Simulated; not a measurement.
# Formation energy and levels of the substitutional impurity I_C in SiC (P6_3mc)

Aim: at which Fermi levels does I_C in SiC (P6_3mc) change its charge? The model is a cell of 108 host atoms with 1 C taken out and 1 I put in.

Program: an electronic-structure code. Level of theory: place-levels on r2SCAN runs: charge-transition levels and formation energies with image-charge correction and potential alignment at the atomic sites; PAW set soft_1. Results are calculated unless marked as measured.

Experimental background.

For SiC, 6H (bulk crystal, literature), “Charge spill-out and work function of few-layer graphene on SiC(0001)” (2018, arxiv:1806.04908) quotes earlier work: band gap (indirect gap, experimental literature value) 3.03 eV [Literature value cited in passing in the theory part; temperature and measurement method …].

This is a report of a sequence of runs, with most program output left out.

## 1. The starting structure

The cell holds 108 atoms: 54 Si, 53 C and 1 I. Its edges and angles: a = 9.236 Å, b = 9.236 Å, c = 15.108 Å, α = 90.0°, β = 90.0°, γ = 120.0°. It derives from SiC (space group P6_3mc). Nearest the centre at fractional (0.556, 0.444, 0.542): I59 at 0.00 Å, Si89 at 1.89 Å, Si53 at 1.89 Å, Si101 at 1.89 Å, Si51 at 1.89 Å, C23 at 3.08 Å, C47 at 3.08 Å, C11 at 3.08 Å.

The host's dielectric constants go in as inputs: (7.09, 7.09, 7.35) for the electrons alone, (10.43, 10.43, 10.95) with the ions, computed on the host (DFPT, PBEsol, on the r2SCAN cell), and a cell off the functional's own equilibrium shifts the ionic part.

The cell's shortest repeat is 9.2 Å.

## 2. What was run first

Levels follow from differences of total energies between charge states, each relaxed by itself.

Random displacements of about 0.05 Å break the site symmetry at the start, so that the relaxation can reach a distorted minimum if there is one. Forces are taken at one point at (¼, ¼, ¼). The cell holds 1 electron more than the neutral one, with a uniform background that keeps it neutral on the whole.

The sampling was tested on the host first: at the k-points planned (1x1x1 shifted 0.25 0.25 0.25) its energy lies -0.041 eV an atom from the dense-mesh value, a large miss, so this sampling is coarse for the host.

One of the inputs; charge, spin and start change from state to state.

Contents of qm1.relax/input.yaml:

```yaml
crystal:
  lattice:
    - [9.23599493, 0.0, 0.0]
    - [-4.61799746, 7.99860624, 0.0]
    - [0.0, 0.0, 15.1078644]
  atoms:
    - { symbol: Si, position: [0.11111111, 0.22222222, 0.8329854] }
    - { symbol: Si, position: [0.22222222, 0.11111111, 0.3329854] }
[... 8 atom lines left out ...]
    - { symbol: C, position: [0.22222222, 0.11111111, 0.54152848] }
[... 11 atom lines left out ...]
    - { symbol: C, position: [0.22222222, 0.44444444, 0.54152848] }
[... 5 atom lines left out ...]
    - { symbol: Si, position: [0.0, 0.66666667, 0.49972248] }
[... 11 atom lines left out ...]
    - { symbol: Si, position: [0.33333333, 0.0, 0.49972248] }
[... 3 atom lines left out ...]
    - { symbol: C, position: [0.44444444, 0.22222222, 0.70799668] }
[... 1 atom line left out ...]
    - { symbol: C, position: [0.55555556, 0.11111111, 0.54152848] }
[... 2 atom lines left out ...]
    - { symbol: Si, position: [0.55555556, 0.44444444, 0.3329854] }
    - { symbol: Si, position: [0.55555556, 0.44444444, 0.66650102] }
[... 1 atom line left out ...]
    - { symbol: Si, position: [0.33333333, 0.33333333, 0.49972248] }
[... 2 atom lines left out ...]
    - { symbol: C, position: [0.33333333, 0.33333333, 0.37436694] }
    - { symbol: C, position: [0.44444444, 0.55555556, 0.70799668] }
[... 1 atom line left out ...]
    - { symbol: I, position: [0.55555556, 0.44444444, 0.54152848] }
[... 11 atom lines left out ...]
    - { symbol: C, position: [0.55555556, 0.77777778, 0.54152848] }
[... 17 atom lines left out ...]
    - { symbol: Si, position: [0.66666667, 0.33333333, 0.49972248] }
[... 2 atom lines left out ...]
    - { symbol: C, position: [0.66666667, 0.33333333, 0.37436694] }
    - { symbol: C, position: [0.77777778, 0.55555556, 0.70799668] }
[... 1 atom line left out ...]
    - { symbol: C, position: [0.88888889, 0.44444444, 0.54152848] }
[... 5 atom lines left out ...]
    - { symbol: Si, position: [0.66666667, 0.66666667, 0.49972248] }
[... 2 atom lines left out ...]
    - { symbol: C, position: [0.66666667, 0.66666667, 0.37436694] }
[... 2 atom lines left out ...]
    - { symbol: C, position: [0.88888889, 0.77777778, 0.54152848] }
    - { symbol: C, position: [0.77777778, 0.88888889, 0.04152848] }
  host:
    repeats: [3, 3, 1]
    atoms:
      - { symbol: Si, position: [0.33333333, 0.66666667, 0.8329854] }
      - { symbol: Si, position: [0.66666667, 0.33333333, 0.3329854] }
      # ... 10 more atoms of the perfect host
total_charge: -1
basis:
  ecutwfc: 500
  xc_grid: 2
hamiltonian:
  xc: r2scan
  pseudopotentials: { kind: paw, paw: { folder: soft_1 } }
kpoints:
  mp_grid: { grid: [1, 1, 1], shift: [0.25, 0.25, 0.25] }
scf:
  occupations: { method: fixed }
  max_iter: 60
output:
  forces: true
  charged_corrections:
    epsilon: [7.09, 7.09, 7.35]
    static_epsilon: [10.43, 10.43, 10.95]
    defect_position: [0.555556, 0.444444, 0.541528]
relax:
  f_tol: 0.02
  max_steps: 80
  random_displacement: { amplitude: 0.05, seed: 9511 }
checkpoint:
  write: "../qm1.relax.run"
  compress: false
  write_wavefunctions: true
  write_every: 100000
```

Command:

```sh
dft run input.yaml --threads 4 --pin off --max-ram 15073MiB --backend cpu --events-out ev --progress --plain --runs-dir out
```

The relaxed structure is kept and the sampling changed to a 2×2×2 shifted mesh.

The run of this state that the levels use, under r2SCAN:

Contents of qm1.point/input.yaml:

```yaml
crystal:
  checkpoint: "../qm1.relax.run"
  host: checkpoint
total_charge: -1
basis:
  ecutwfc: 500
  xc_grid: 2
hamiltonian:
  xc: r2scan
  pseudopotentials: { kind: paw, paw: { folder: soft_1 } }
kpoints:
  mp_grid: { grid: [2, 2, 2], shift: [0.5, 0.5, 0.5] }
scf:
  occupations: { method: fermi_dirac, width: 0.01 }
  max_iter: 60
output:
  forces: true
  eigenvalues: true
  charged_corrections:
    epsilon: [7.09, 7.09, 7.35]
    static_epsilon: [10.43, 10.43, 10.95]
    defect_position: [0.555556, 0.444444, 0.541528]
  eigenstates: { localisation: true }
  populations: true
  band_densities: [{ bands: [v1, v1] }, { bands: [c1, c1] }]
  write_density: true
  write_potential: true
  volumetric_format: npy
  elf: true
checkpoint:
  read: "../qm1.relax.run"
  write: "../qm1.point.run"
  compress: false
  write_wavefunctions: false
  write_every: 100000
```

Relaxations under r2SCAN at one point at (¼, ¼, ¼); times on 4 threads of Intel Xeon 6975P-C (Granite Rapids), shared host:

```
charge  moment (μB)  occupations    outcome  steps  largest displacement against the far atoms (Å)     time
    −1            0        fixed  converged     17                                            0.76  3.4 min
     0            1        fixed  converged     14                                            0.63    7 min
    +1            0        fixed  converged     23                                            0.74  4.3 min
    +2            1        fixed  converged     16                                            0.67    8 min
    −1            2        fixed  converged     16                                            0.67    8 min
    +1            2        fixed  converged     16                                            0.65  7.9 min
```

Single points under r2SCAN at a 2×2×2 shifted mesh; times on 4 threads of Intel Xeon 6975P-C (Granite Rapids), shared host:

```
charge  moment (μB)  occupations    outcome     time
    −1            0  fermi-dirac  converged     91 s
     0            1  fermi-dirac  converged  3.6 min
    +1            0  fermi-dirac  converged  1.7 min
    +2            1  fermi-dirac  converged  3.5 min
    −1            2  fermi-dirac  converged  3.9 min
    +1            2  fermi-dirac  converged  3.7 min
```

Distances (Å) from I59 to the nearest atoms after relaxation with r2SCAN:

```
charge  moment (μB)       1.       2.       3.       4.      5.      6.
    −1            0  Si 2.39  Si 2.39  Si 2.56  Si 2.61  C 3.04  C 3.04
    −1            2  Si 2.41  Si 2.49  Si 2.50  Si 2.52  C 3.06  C 3.07
     0            1  Si 2.41  Si 2.48  Si 2.49  Si 2.51  C 3.07  C 3.07
    +1            0  Si 2.39  Si 2.43  Si 2.43  Si 2.52  C 3.01  C 3.04
    +1            2  Si 2.40  Si 2.40  Si 2.48  Si 2.51  C 3.05  C 3.06
    +2            1  Si 2.39  Si 2.40  Si 2.41  Si 2.47  C 3.04  C 3.05
```

## 3. Levels against the band edges, r2SCAN

A charged cell interacts with its images and the background, and its potential has another zero than the host's. place-levels removes the first by a point-charge model, screened by the static dielectric constant since the ions have relaxed around the charge, and the second by comparing potentials at atoms far from the defect.

The host is a run of the defect-free crystal in the same cutoffs, grids and k-points, so that basis and sampling errors cancel in part in the differences. The host is run in a cell of 12 atoms on a matching mesh. Its band edges are searched through the zone by a band path, so the gap is smaller than, or equal to, that on the mesh. Chemical potentials are energies per atom of C (diamond) and I (solid I2 (Cmce)), run with the same functional and cutoff. Carbon is taken as diamond, which semilocal functionals can put about 0.1 eV an atom over graphite.

Contents of levels.point.yaml:

```yaml
host:
  run: host.point.run
states: [qm1.point.run, q0_M1.point.run, qp1.point.run, qp2_M1.point.run, qm1_M2.point.run, qp1_M2.point.run]
geometry_from:
  qm1.point.run: qm1.relax.run
  q0_M1.point.run: q0_M1.relax.run
  qp1.point.run: qp1.relax.run
  qp2_M1.point.run: qp2_M1.relax.run
  qm1_M2.point.run: qm1_M2.relax.run
  qp1_M2.point.run: qp1_M2.relax.run
  host.point.run: host.relax.run
chemical_potentials:
  C:
    energy: -251.553391
    dataset: "<sha256 of the dataset>"
  I:
    energy: -7528.116164
    dataset: "<sha256 of the dataset>"
epsilon: [7.09, 7.09, 7.35]
static_epsilon: [10.43, 10.43, 10.95]
vertical:
  - { from: qm1.point.run, to: qm1.point_neutral.run }
  - { from: qp1.point.run, to: qp1.point_neutral.run }
  - { from: qp2_M1.point.run, to: qp2_M1.point_neutral.run }
  - { from: qm1_M2.point.run, to: qm1_M2.point_neutral.run }
  - { from: qp1_M2.point.run, to: qp1_M2.point_neutral.run }
```

Command:

```sh
dft place-levels levels.point.yaml -- --threads 4 --pin off --max-ram 15073MiB
```

Elapsed: 0.73 s, on 4 threads of Intel Xeon 6975P-C (Granite Rapids), shared host.

Levels between the charges placed, in eV above the valence top:

```
        gap (eV)  (+2/+1)  (+1/0)  (0/−1)
r2SCAN      2.37     1.57    2.09    2.56
```

Corrections by state:

```
charge  moment (μB)  image terms and alignment (eV)  band filling (eV)                                  ε used  over the lowest of its charge, as the program ranks them, band filling apart (eV)
    +2          1.0                           1.313                  -  principal values (10.43, 10.43, 10.95)                                                                              0.000
    +1          0.0                           0.525                  -  principal values (10.43, 10.43, 10.95)                                                                              0.000
     0          1.0                           0.000                  -                                       -                                                                              0.000
    −1          0.0                          -0.252             -0.014  principal values (10.43, 10.43, 10.95)                                                                              0.000
    +1          2.0                           0.520                  -  principal values (10.43, 10.43, 10.95)                                                                              0.135
    −1          2.0                          -0.273                  -  principal values (10.43, 10.43, 10.95)                                                                              0.118
```

The charged structures listed were also run neutral, and place-levels reads from each pair, by the potential or the spins, how wide the charge is by which they differ; that can be the carrier of either run.

```
charge  rms radius (Å)  spread where it is widest against the cell (Å)  wide from (Å)  reading
    +2             5.0                                            2.88           1.39     wide
    +1             5.8                                            3.74           1.39     wide
    −1             3.5                                            1.74           1.39     wide
```

The neutral runs of these pairs need not share the spin of the lowest neutral state, and very wide values only mean spread over the cell.

From the program's caveats on the states, each cut to its opening words:

- charge +2 (1 μB): it parts from the run at its places by a charge that spreads by about 2.9 Å along one vector (1.4 Å or more is wide), by its potential at epsilon [7.09, 7.09, [...]
- charge +2 (1 μB): the far atoms show a dipole or second moment of the defect's charge, for which the correction takes or leaves out 0.074 eV: further moments aren't read, and [...]
- charge +2 (1 μB): its sublattices stand up to 0.0504 Å off the host's, which by the two runs' forces adds about +0.01 eV to its energy against the host's, and moves the band [...]
- charge +2 (1 μB), 0 (1 μB), +1 (2 μB), −1 (2 μB): flagged: stability check not made
- charge +1: it parts from the run at its places by a charge that spreads by about 3.7 Å along one vector (1.4 Å or more is wide), by its potential at epsilon [7.09, 7.09, [...]
- charge +1: the host's ions (past the first shell or, of a walk that freed a part, those that it held) aren't shown at rest: they stand up to 0.093 Å off their sites, 3.62 [...]
- charge +1: its sublattices stand up to 0.0460 Å off the host's, which by the two runs' forces adds about +0.03 eV to its energy against the host's, and moves the band [...]
- charge 0 (1 μB): its sublattices stand up to 0.0500 Å off the host's, which by the two runs' forces adds about +0.03 eV to its energy against the host's, and moves the band [...]
- charge −1: it parts from the run at its places by a charge that spreads by about 1.7 Å along one vector (1.4 Å or more is wide), by the spins about the atoms, where the [...]
- charge −1: a band-filling correction moves a carrier to the host's band edge, which changes its energy by -0.014 eV
- charge −1: its alignment with the host at atomic sites is doubtful: the mean over the far sites moves by -0.0690 eV from their farther parts to their nearer, more than [...]
- charge −1: the host's ions (past the first shell or, of a walk that freed a part, those that it held) aren't shown at rest: they stand up to 0.132 Å off their sites, 3.37 [...]
- charge −1: its sublattices stand up to 0.0389 Å off the host's, which by the two runs' forces adds about +0.02 eV to its energy against the host's, and moves the band [...]
- charge +1 (2 μB): it parts from the run at its places by a charge that spreads by about 2.5 Å along one vector (1.4 Å or more is wide), by its potential at epsilon [7.09, 7.09, [...]

The host's formation energy from the elements is -0.356 eV per atom; it sets how far the chemical potentials can move.

Limit set by the element alone; other compounds of these elements are not counted. Chemical potentials from the elements' reference states: C 0.00 eV, Si -0.71 eV, I 0.00 eV. Formation energy by charge state (C-rich; gap 2.37 eV):

```
charge  at valence top (eV)  at conduction bottom (eV)  correction included (eV)
    +2                 7.65                      12.39                      1.31
    +1                 9.22                      11.59                      0.52
     0                11.31                      11.31                      0.00
    −1                13.87                      11.50                     -0.27
```

| Fermi level (eV) | lowest formation energy (eV) |
| --- | --- |
| 0.00 | 7.65 |
| 0.22 | 8.08 |
| 0.43 | 8.51 |
| 0.65 | 8.94 |
| 0.86 | 9.37 |
| 1.08 | 9.80 |
| 1.29 | 10.23 |
| 1.51 | 10.67 |
| 1.72 | 10.94 |
| 1.94 | 11.16 |
| 2.15 | 11.31 |
| 2.37 | 11.31 |

Limit set by the element alone; other compounds of these elements are not counted. Chemical potentials from the elements' reference states: Si 0.00 eV, C -0.71 eV, I 0.00 eV. Formation energies (Si-rich), with the Fermi level at the valence top and at the conduction bottom (gap 2.37 eV):

```
charge  at valence top (eV)  at conduction bottom (eV)  correction included (eV)
    +2                 6.94                      11.67                      1.31
    +1                 8.51                      10.88                      0.52
     0                10.60                      10.60                      0.00
    −1                13.16                      10.79                     -0.27
```

| Fermi level (eV) | lowest formation energy (eV) |
| --- | --- |
| 0.00 | 6.94 |
| 0.22 | 7.37 |
| 0.43 | 7.80 |
| 0.65 | 8.23 |
| 0.86 | 8.66 |
| 1.08 | 9.09 |
| 1.29 | 9.52 |
| 1.51 | 9.95 |
| 1.72 | 10.23 |
| 1.94 | 10.45 |
| 2.15 | 10.60 |
| 2.37 | 10.60 |

## 4. The same at the relaxations' own k-points

The relaxations' own energies give the levels at their sampling, for comparison.

Contents of levels.relax_mesh.yaml:

```yaml
host:
  run: host.relax.run
states: [qm1.relax.run, q0_M1.relax.run, qp1.relax.run, qp2_M1.relax.run, qm1_M2.relax.run, qp1_M2.relax.run]
chemical_potentials:
  C:
    energy: -251.553391
    dataset: "<sha256 of the dataset>"
  I:
    energy: -7528.116164
    dataset: "<sha256 of the dataset>"
```

Command:

```sh
dft place-levels levels.relax_mesh.yaml -- --threads 4 --pin off --max-ram 15073MiB
```

Run time: 0.19 s. Hardware: 4 threads.

Levels between neighbouring charges, in eV above the valence top:

```
                        gap (eV)  (+2/+1)  (+1/0)  (0/−1)
one point at (¼, ¼, ¼)      2.38     1.56    2.21    2.56
  a 2×2×2 shifted mesh      2.37     1.57    2.09    2.56
```

Going from one point at (¼, ¼, ¼) to a 2×2×2 shifted mesh moves the levels that carry no band-filling term by up to 0.12 eV and formation energies against the elements by up to 0.17 eV; band-filling terms, which differ between samplings, are in these energies.

## 5. Results

| Item | Value |
| --- | --- |
| gap of the host | 2.37 eV (r2SCAN) |
| level (plus 2/plus 1) | 1.57 eV above the valence top |
| level (plus 1/0) | 2.09 eV above the valence top |
| level (0/minus 1) | 2.56 eV above the valence top, past the conduction bottom (2.57 eV above the valence top without the band-filling term) |
| lowest of the charges placed, just above the valence top (0.02 eV) | +2 |
| lowest of the charges placed, just below the conduction bottom (0.02 eV) | 0 |
| lowest formation energy at mid-gap of the charges run, C-rich | 10.02 eV |
| lowest formation energy at mid-gap of the charges run, Si-rich | 9.30 eV |

What this shows: Of the charges placed (−1, 0, +1 and +2), the lowest changes at 1.57 eV (+2/+1) and 2.09 eV (+1/0) above the valence top, in a gap of 2.37 eV. (+1/0) lies nearer to a band edge than the share of the finite-size correction in it (0.52 eV), and that correction holds for a localised charge alone. Charges above +2 were not placed, so these runs say nothing of levels that involve them. States placed: +2 at 1 μB; +1 at 0 μB and 2 μB; 0 at 1 μB; −1 at 0 μB and 2 μB. Other spin states or structures, where not listed, weren't placed. The program finds carriers beyond a band edge of the host and adds a band-filling term at charge −1 (-0.01 eV); steps to such a charge show no bound level, and a defect level inside a band would be read the same way. I is taken at its element; compounds, which aren't counted here, bound the chemical potentials and would shift these formation energies. Going from one point at (¼, ¼, ¼) to a 2×2×2 shifted mesh moves the levels that carry no band-filling term by up to 0.12 eV and formation energies against the elements by up to 0.17 eV; band-filling terms, which differ between samplings, are in these energies. The program doubts the alignment of potentials for at least one state, a sign that the cell is small. What this leaves open: r2SCAN makes the gap too small and tends to spread out bound carriers; spin–orbit coupling, which can matter with heavy atoms, is left out; force components of up to 0.57 eV/Å remain in a run at the final settings.

Calculation against experiment:

| quantity | measured | r2SCAN |
| --- | --- | --- |
| band gap (least gap of the host) (eV) | 3.03 | 2.37 (-0.66 eV) |

Measured values from arxiv:1806.04908 (2018).

**Verdict.** The band gap is off by -0.66 eV: a clear miss. Local and semilocal functionals usually give gaps below the measured ones. Zero-point and thermal motion shift the measured gap.

[Logs are printed without paths, hosts, clocks, repeated set-up lines and the standing remarks that a program may print on its own settings, such as how far it seeks lower states.]

[Hosts, paths, dates, database ids (printed as entryN), source tags and the programs' standing remarks are cut or masked in the printed files.]

[Where a table of states has a column of steps, it counts the stored structures, which are thinned; the runs took as many ionic steps or more.]

[A defect's name tells the site on which it was built; relaxed atoms can leave that site.]

[For some hosts the program warned that the k-mesh of the response run may be too coarse for force constants and the static dielectric constant; such warnings are not shown here.]
